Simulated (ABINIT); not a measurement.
PbO (Massicot), treated twice.

```xyz
8
Lattice="5.8931 0.0000 0.0000 0.0000 5.4904 0.0000 0.0000 0.0000 4.7528" Properties=species:S:1:pos:R:3 pbc="T T T"
Pb    1.3536    5.4267    1.1882
Pb    4.5395    0.0637    3.5646
Pb    1.3536    2.8089    3.5646
Pb    4.5395    2.6815    1.1882
O     5.0993    0.5035    1.1882
O     0.7938    4.9869    3.5646
O     5.0993    2.2417    3.5646
O     0.7938    3.2487    1.1882
```

The cell and positions come from the Crystallography Open Database and are kept as given unless a step says otherwise. Spin-orbit coupling is left out unless a run names it.

The first (ABINIT, G0W0 on LDA, norm-conserving files, 2×2×2 mesh, 157 bands, screening to 106.1 eV, Godby-Needs plasmon pole) moved the gap on the mesh from 2.48 eV to 3.29 eV.

Question: What gap does the second give (ABINIT, evGW0 on LDA, norm-conserving files, 2×2×2 mesh, 157 bands, screening to 106.1 eV, Godby-Needs plasmon pole, carried to self-consistency)?

3.35 eV, that is +0.06 eV from the first. Updating the levels in G widens the gap a little.

A denser mesh or path gives a starting gap of 2.08 eV: the GW mesh misses a band edge, so its gaps are not the fundamental one.

The 2×2×2 mesh is coarse for this cell, which bears on the long-range parts of exchange and screening.

Measured cost of this study's runs, whether or not they are used above (ABINIT, LDA, PbO, 8 atoms, cutoff 42 Ha), on shared hosts:

| run | k-mesh | bands | screening cutoff | frequencies | hardware | runs | wall time |
| --- | --- | --- | --- | --- | --- | --- | --- |
| SCF | 4×4×4 | – | – | – | 16 MPI ranks of Arm Neoverse V2 | 1 | 1.7 min |
| states at fixed density | 2×2×2 | 171 | – | – | 8 MPI ranks × 2 threads of Arm Neoverse V2 | 1 | 62 s |
| screening | 2×2×2 | 157 | 3.9 Ha | plasmon pole | 16 MPI ranks of Arm Neoverse V2 | 1 | 70 s |
| G0W0 self-energy | 2×2×2 | 157 | 3.9 Ha | plasmon pole | 16 MPI ranks of Arm Neoverse V2 | 1 | 13 s |
| evGW0 self-energy, one cycle | 2×2×2 | 157 | 3.9 Ha | plasmon pole | 16 MPI ranks of Arm Neoverse V2 | 3 | 2 min each |

Each time is that of one step. Some steps read the files of earlier runs, which need not all be listed here.

[Paths, hosts, dates, memory and timing lines, banners, echoed tables and standing remarks are left out of the program output.]

[Logs are printed without paths, hosts, clocks, repeated set-up lines and the standing remarks that a program may print on its own settings, such as how far it seeks lower states.]

[Runs of the session that timed out or met a known fault of the program may be left out.]

[Hosts, paths, dates, database ids (printed as entryN), source tags and the programs' standing remarks are cut or masked in the printed files.]

[G0W0 gaps are taken among the corrected bands and points alone; a level outside them can change the order at an edge.]

[Where the unnamed code stands beside ABINIT at settings called matched, ABINIT's density can come from a denser mesh and the files from another edition; pairs whose starting gaps differed by over 0.03 eV were left out, so agreement reads better than it is.]
